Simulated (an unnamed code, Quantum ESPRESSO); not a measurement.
# ScC (Fm-3m): zone-centre phonons, part 2 of 2

Aim: the zone-centre modes of ScC (Fm-3m).

Quantum ESPRESSO 7.5; DFT LDA, scalar-relativistic, plane waves, PseudoDojo norm-conserving pseudopotentials.

So far. Step 5 (Zone-centre response): The acoustic modes at Γ come out as far as 1.0 cm⁻¹ from zero, where they should vanish, a small numerical error. The relaxed cell has a = 4.591 Å (conventional setting).

## Step 6: Modes with the sum rule

A rigid shift of the crystal must cost nothing, but grids and finite bases break this; the acoustic sum rule is imposed before the matrix is diagonalised again.

dynmat.in reads:

```
&input
   fildyn = 'g.dyn'
   asr = 'simple'
   fileig = 'dynmat.eig'
/
```

Command:

```bash
$ dynmat.x -in dynmat.in > dynmat.out
```

The program printed:

```text
[banner, memory and clock lines left out]
Program DYNMAT v.7.5

     Reading Dynamical Matrix from file g.dyn
     ...Force constants read
     ...epsilon and Z* not read (not found on file)
     A direction for q was not specified:TO-LO splitting will be absent

     Polarizability (A^3 units)
     multiply by 1.000000 for Clausius-Mossotti correction
         0.000000    0.000000    0.000000
         0.000000    0.000000    0.000000
         0.000000    0.000000    0.000000

     IR activities are in (D/A)^2/amu units

# mode   [cm-1]    [THz]      IR
    1     -0.00   -0.0000    0.0000
    2      0.00    0.0000    0.0000
    3      0.00    0.0000    0.0000
    4    452.76   13.5733    0.0000
    5    452.76   13.5733    0.0000
    6    452.76   13.5733    0.0000
```

Unit eigenvectors of the mass-weighted matrix after the sum rule; no LO-TO term. Modes at Γ, with each element's share of the kinetic energy:

| mode | frequency (cm⁻¹) | symmetry | Sc % | C % |
| --- | --- | --- | --- | --- |
| 1 | 0.0 | acoustic | 79 | 21 |
| 2 | 0.0 | acoustic | 79 | 21 |
| 3 | 0.0 | acoustic | 79 | 21 |
| 4 | 452.8 | T1u | 21 | 79 |
| 5 | 452.8 | T1u | 21 | 79 |
| 6 | 452.8 | T1u | 21 | 79 |

Displacements in mode 6 (452.8 cm⁻¹), the largest set to 1:
```
Sc1 -0.27  0.00  0.00
C2   1.00  0.00  0.00
```

The rule moves no optical mode by more than 0.1 cm⁻¹.

## Step 7: Sum rules set otherwise: a sum rule for molecules or wires on a crystal

This rule also removes rotations, which suits molecules and not a crystal; it is tried to see the harm.

dynmat.in reads:

```
&input
   fildyn = 'g.dyn'
   asr = 'zero-dim'
   fileig = 'dynmat.eig'
/
```

Command:

```bash
$ dynmat.x -in dynmat.in > dynmat.out
```

The program printed:

```text
[banner, memory and clock lines left out]
Program DYNMAT v.7.5

     Reading Dynamical Matrix from file g.dyn
     ...Force constants read
     ...epsilon and Z* not read (not found on file)
     Acoustic Sum Rule: || Z*(ASR) - Z*(orig)|| =    0.000000E+00
     Acoustic Sum Rule: ||dyn(ASR) - dyn(orig)||=    4.159447E-01
     A direction for q was not specified:TO-LO splitting will be absent

     Polarizability (A^3 units)
     multiply by 1.000000 for Clausius-Mossotti correction
         0.000000    0.000000    0.000000
         0.000000    0.000000    0.000000
         0.000000    0.000000    0.000000

     IR activities are in (D/A)^2/amu units

# mode   [cm-1]    [THz]      IR
    1     -0.00   -0.0000    0.0000
    2     -0.00   -0.0000    0.0000
    3      0.00    0.0000    0.0000
    4      0.00    0.0000    0.0000
    5      0.00    0.0000    0.0000
    6    452.75   13.5732    0.0000
```

The run ended normally, but on settings that are not sound.

The fault: a sum rule for molecules or wires on a crystal; 2 optical modes are projected out to zero frequency, as if they were rotations.

For a crystal the rule has to be 'simple' or 'crystal'.

Zone-centre frequencies as printed; negative means imaginary. Modes:

| mode | frequency (cm⁻¹) |
| --- | --- |
| 1 | 0 |
| 2 | 0 |
| 3 | 0 |
| 4 | 0 |
| 5 | 0 |
| 6 | 452.8 |

## Step 8: Sum rules set otherwise (asr crystal)

The rule can be imposed in more than one way; the choices should agree where the raw error is small.

dynmat.in reads:

```
&input
   fildyn = 'g.dyn'
   asr = 'crystal'
   fileig = 'dynmat.eig'
/
```

Command:

```bash
$ dynmat.x -in dynmat.in > dynmat.out
```

The program printed:

```text
[banner, memory and clock lines left out]
Program DYNMAT v.7.5

     Reading Dynamical Matrix from file g.dyn
     ...Force constants read
     ...epsilon and Z* not read (not found on file)
     Acoustic Sum Rule: || Z*(ASR) - Z*(orig)|| =    0.000000E+00
     Acoustic Sum Rule: ||dyn(ASR) - dyn(orig)||=    4.938593E-06
     A direction for q was not specified:TO-LO splitting will be absent

     Polarizability (A^3 units)
     multiply by 1.000000 for Clausius-Mossotti correction
         0.000000    0.000000    0.000000
         0.000000    0.000000    0.000000
         0.000000    0.000000    0.000000

     IR activities are in (D/A)^2/amu units

# mode   [cm-1]    [THz]      IR
    1     -0.00   -0.0000    0.0000
    2     -0.00   -0.0000    0.0000
    3      0.00    0.0000    0.0000
    4    452.75   13.5732    0.0000
    5    452.75   13.5732    0.0000
    6    452.75   13.5732    0.0000
```

Zone-centre frequencies as printed; negative means imaginary. Modes:

| mode | frequency (cm⁻¹) |
| --- | --- |
| 1 | 0 |
| 2 | 0 |
| 3 | 0 |
| 4 | 452.8 |
| 5 | 452.8 |
| 6 | 452.8 |

Against the first rule no mode moves by more than 0.1 cm⁻¹.

## Step 9: Cross-check with the unnamed code

A second program on the same cell, potentials, cutoff and meshes tests the implementation of the phonon response, not its convergence. Its k mesh is centred on Γ.

This step: DFT LDA, scalar-relativistic, plane waves, PseudoDojo norm-conserving pseudopotentials (unnamed code).

input.yaml reads:

```yaml
crystal:
  lattice:
    - [-2.2955939917, 0.0, 2.2955939917]
    - [0.0, 2.2955939917, 2.2955939917]
    - [-2.2955939917, 2.2955939917, 0.0]
  atoms:
    - { symbol: Sc, position: [0.0, 0.0, 0.0] }
    - { symbol: C, position: [0.5, 0.5, 0.5] }
kpoints:
  mp_grid: { grid: [12, 12, 12] }
hamiltonian:
  xc: lda
  pseudopotentials: { kind: nc, accuracy: standard }
scf:
  occupations: { method: cold, width: 0.27211 }
output:
  eigenvalues: true
basis:
  ecutwfc: 1115.667
phonons:
  method: dfpt
```

Command:

```bash
$ dft run input.yaml --threads 4 --pin off --max-ram 8192MiB --backend cpu --events-out ev --progress --plain --runs-dir out
```

The program printed:

```text
Engine: dft, aarch64-unknown-linux-gnu
Pseudopotentials: kind: nc
Pseudopotential: Sc, nc, valence charge 11, recommended cutoff 1061.244064 eV (normal), Sc.nc.paw (PseudoDojo's, or run here from an input of PseudoDojo's; its table is named by hamiltonian.pseudopotentials.accuracy)
Pseudopotential: C, nc, valence charge 4, recommended cutoff 1115.666836 eV (normal), C.nc.paw (PseudoDojo's, or run here from an input of PseudoDojo's; its table is named by hamiltonian.pseudopotentials.accuracy)
Functional definition: SPW92
  exchange = slater_x
  correlation = pw_c
Crystal: 2 atoms, lattice volume = 24.194 Å³
Basis set: ecut = 1115.667 eV, 2085 PW (Γ), exchange–correlation on 72×72×72 points (8 copies of the dense FFT grid, shifted against one another)
Bands: 12, of which v1, the nominal top of the filled ones, is band 8 counted from 1 (7 counted from 0)
Symmetry: 48 space group operations
k-points: 163 of 1728 (irreducible under 8 space group operations, time reversal used)
Non-local potential: Sc, projectors of the file, l = 0: 2, l = 1: 2, l = 2: 2
Non-local potential: C, projectors of the file, l = 0: 2, l = 1: 2
Initial density: superposition of atomic densities (chi_scale 0.1, normalization cell, long waves kept (reshape's long-wave potential 0.00 eV rms))
Initial wavefunctions: pseudopotential atomic-orbital guess
Functional: x = slater, c = lda
SCF iter   1: F=—  HF=-1480.924152 eV  |F-HF|=—  |Δ(HF+E_count)|=         —  Δρ=5.95e-2  dr2=1.16e0  ethr=3.10e-3  ⟨swp⟩=4.9  Hψ=9788  notcnv=0
preconditioner: auto → none  [metal: Δε(μ)=0.034 eV  Ē_g=18.672 eV  σ=0.272 eV  W_gap=0.08  n_scr=8 (ndim 8)  ℏωp=27.2 eV  f_vac=0.000  D(μ)=1.31/eV (n_scr^D=14)  sad-step TF]
SCF iter   2: F=—  HF=-1480.665682 eV  |F-HF|=—  |Δ(HF+E_count)|=   2.58e-1  S|Δr|=    0.00e0  Δρ=2.27e-2  dr2=9.71e-2  ethr=3.10e-3  ⟨swp⟩=1.9  Hψ=3533  notcnv=0  defer=1
SCF iter   3: F=—  HF=-1480.649706 eV  |F-HF|=—  |Δ(HF+E_count)|=   1.60e-2  S|Δr|=    0.00e0  Δρ=7.61e-3  dr2=1.20e-2  ethr=6.48e-4  ⟨swp⟩=2.0  Hψ=2923  notcnv=0  defer=1
SCF iter   4: F=—  HF=-1480.648143 eV  |F-HF|=—  |Δ(HF+E_count)|=   1.56e-3  S|Δr|=    0.00e0  Δρ=1.41e-3  dr2=3.19e-4  ethr=8.01e-5  ⟨swp⟩=2.6  Hψ=2715  notcnv=0  defer=1
SCF iter   5: F=—  HF=-1480.648082 eV  |F-HF|=—  |Δ(HF+E_count)|=   6.16e-5  S|Δr|=    0.00e0  Δρ=1.49e-4  dr2=2.07e-6  ethr=2.13e-6  ⟨swp⟩=2.3  Hψ=3238  notcnv=0  defer=1
SCF iter   6: F=—  HF=-1480.648086 eV  |F-HF|=—  |Δ(HF+E_count)|=   4.39e-6  S|Δr|=    0.00e0  Δρ=4.69e-5  dr2=5.37e-7  ethr=1.38e-8  ⟨swp⟩=2.9  Hψ=3163  notcnv=0  defer=3
SCF iter   7: F=—  HF=-1480.648086 eV  |F-HF|=—  |Δ(HF+E_count)|=   1.30e-7  S|Δr|=    0.00e0  Δρ=1.32e-5  dr2=3.02e-8  ethr=3.58e-9  ⟨swp⟩=2.7  Hψ=2754  notcnv=0  defer=3
SCF iter   8: F=—  HF=-1480.648086 eV  |F-HF|=—  |Δ(HF+E_count)|=   7.89e-9  S|Δr|=    0.00e0  Δρ=1.75e-6  dr2=4.57e-10  ethr=2.01e-10  ⟨swp⟩=2.6  Hψ=3055  notcnv=0  defer=3
SCF iter   9: F=-1480.648086 eV  HF=-1480.648086 eV  |F-HF|=2.05e-12  |Δ(HF+E_count)|=  7.16e-11  S|Δr|=    0.00e0  Δρ=1.95e-7  dr2=3.35e-12  ethr=1.00e-12  ⟨swp⟩=6.3  Hψ=11089  notcnv=0
SCF 1 converged in 9 iterations: F = -1480.648086 eV  dr2 = 3.35e-12
DFPT response loops at Γ: preconditioner auto → Kerker (q_TF=auto, 2.519 Å⁻¹) (partly filled bands, converged f_vac=0.000); β = 1.00, the filter's whole step (`scf.mixing.beta` (0.50) is not read by the response loops under this deck's `scf.mixing.preconditioner`; to damp them name `kerker` or `kerker_dos`, under which they read `scf.mixing.beta`, and type it under 1.00, their step now; both keys bind the ground state too); Broyden in place of MSR1
SCF converged after 9 iterations
Stability not checked: this state was not tested for a lower state beside it, because cold or Methfessel-Paxton smearing, or corrected tetrahedra, fill the levels in a way that the test cannot read (fill_not_monotonic; see scf.lower_state_search)
Free energy (F): -1480.648086 eV
Harris-Foulkes:  -1480.648086 eV  (|F-HF|=2.05e-12)
Internal energy: -1480.657806 eV  (E = F + TS)
E sigma→0 (E₀):  -1480.651326 eV
Entropy (-TS):   0.009720 eV (4.860 meV/atom)
Fermi energy:    10.868919 eV
--- Per-component energies (eV) ---
  E_band       = -107.221579
  E_kinetic    = 591.142885
  E_local      = -963.765470  (includes V_loc(G=0)·N_el)
  E_nonlocal   = 55.267416
  E_hartree    = 248.653785
  E_xc         = -276.556525
  E_vxc        = -287.173954  (∫ρ·V_xc dr)
  E_ewald      = -1135.399897
  E_smearing   = 0.009720  (= −TS)
  E_closure    = 0.000000  (closes the sum)
  Σ components = -1480.648086   (vs F -1480.648086, Δ=0.00e0)
--- Band table (eV; the first three rows and the last of 163) ---
  k-point 0: bands = [... 4 lower, 0.5895, 13.1253, 13.1253, 13.1253, 13.9824, 13.9824, 13.9824, 15.2007]
  k-point 1: bands = [... 4 lower, 0.7292, 12.3447, 12.5456, 12.5456, 14.1885, 14.1885, 14.4287, 15.8064]
  k-point 2: bands = [... 4 lower, 1.1291, 11.0615, 11.6576, 11.6576, 14.5678, 14.5678, 14.9061, 16.9776]
  k-point 162: bands = [... 4 lower, 2.3784, 9.1876, 11.5328, 11.8453, 11.8453, 16.2843, 17.0772, 17.0772]
--- Phonons (Γ-DFPT): 2 representative perturbations + reference, on 163 of 1728 k-points (Σ response iterations 7) ---
  k mesh reduced under 8 symmetry operations, with k and −k counted as one. Each operation leaves every solved perturbation unchanged. A smaller set is not used because it would not reduce the number of displacements times k-points to solve
  ASR residual: 2.388e-4 → 0.000e0 eV/Å²; symmetrization residual: 1.106e-5 eV/Å²
  ASR residual per site (eV/Å²): 2.39e-4 4.91e-5
  Γ frequencies (cm⁻¹): 0.00 0.00 0.00 452.76 452.76 452.76
  non-analytic LO–TO correction: not included (Born effective charges unavailable; polar crystals: no LO–TO splitting at Γ)
```

The job ended after 9.9 s (4 threads; peak memory 0.66 GiB).

This step gave:

```yaml
sum_rule_residual_before_enforcement: 2.39e-4 eV/Å²
```

## Step 10: Side by side: QE PseudoDojo and the unnamed code, PseudoDojo

Worked out from the results:

```yaml
root_mean_square_difference: 0 cm⁻¹
largest_difference: 0 cm⁻¹
```

Frequencies side by side, by row:

| q (reciprocal lattice) | mode | QE PseudoDojo (cm⁻¹) | unnamed code, PseudoDojo (cm⁻¹) |
| --- | --- | --- | --- |
| 0 0 0 | 1 | 0 | 0 |
| 0 0 0 | 2 | 0 | 0 |
| 0 0 0 | 3 | 0 | 0 |
| 0 0 0 | 4 | 452.8 | 452.8 |
| 0 0 0 | 5 | 452.8 | 452.8 |
| 0 0 0 | 6 | 452.8 | 452.8 |

At the zone centre the largest difference (acoustic modes at Γ apart) is 0.002 % of the highest mode.

## Step 11: Outcome

```json
{"space group after relaxation": "Fm-3m", "volume per atom": "12.1 Å³", "highest optical zone-centre mode (no LO-TO term)": "452.8 cm⁻¹", "imaginary optical modes at the zone centre (no q mesh in this session)": "none", "largest difference from the unnamed code, PseudoDojo": "0 cm⁻¹"}
```

At the LDA level the optical modes of ScC (Fm-3m) at the zone centre lie at 453 cm⁻¹. QE PseudoDojo and the unnamed code, PseudoDojo agree to 0.01 cm⁻¹ (0.002 % of the highest mode compared) on all solved modes but the acoustic ones at Γ, without the LO-TO term. These are harmonic frequencies at zero temperature: anharmonic shifts and linewidths and thermal expansion are left out. In a metal the frequencies hang on the k mesh and the smearing, most of all near Kohn anomalies. The runs are without spin polarisation, although the cell has an odd electron count or an open d or f shell, so a magnetic state was not tested. The structure comes from a database and need not be the phase that is stable at ambient conditions.

[Host names and launcher messages were left out of these logs when they were recorded.]

[Logs are printed without paths, hosts, clocks, repeated set-up lines and the standing remarks that a program may print on its own settings, such as how far it seeks lower states.]

[Hosts, paths, dates, database ids (printed as entryN), source tags and the programs' standing remarks are cut or masked in the printed files.]
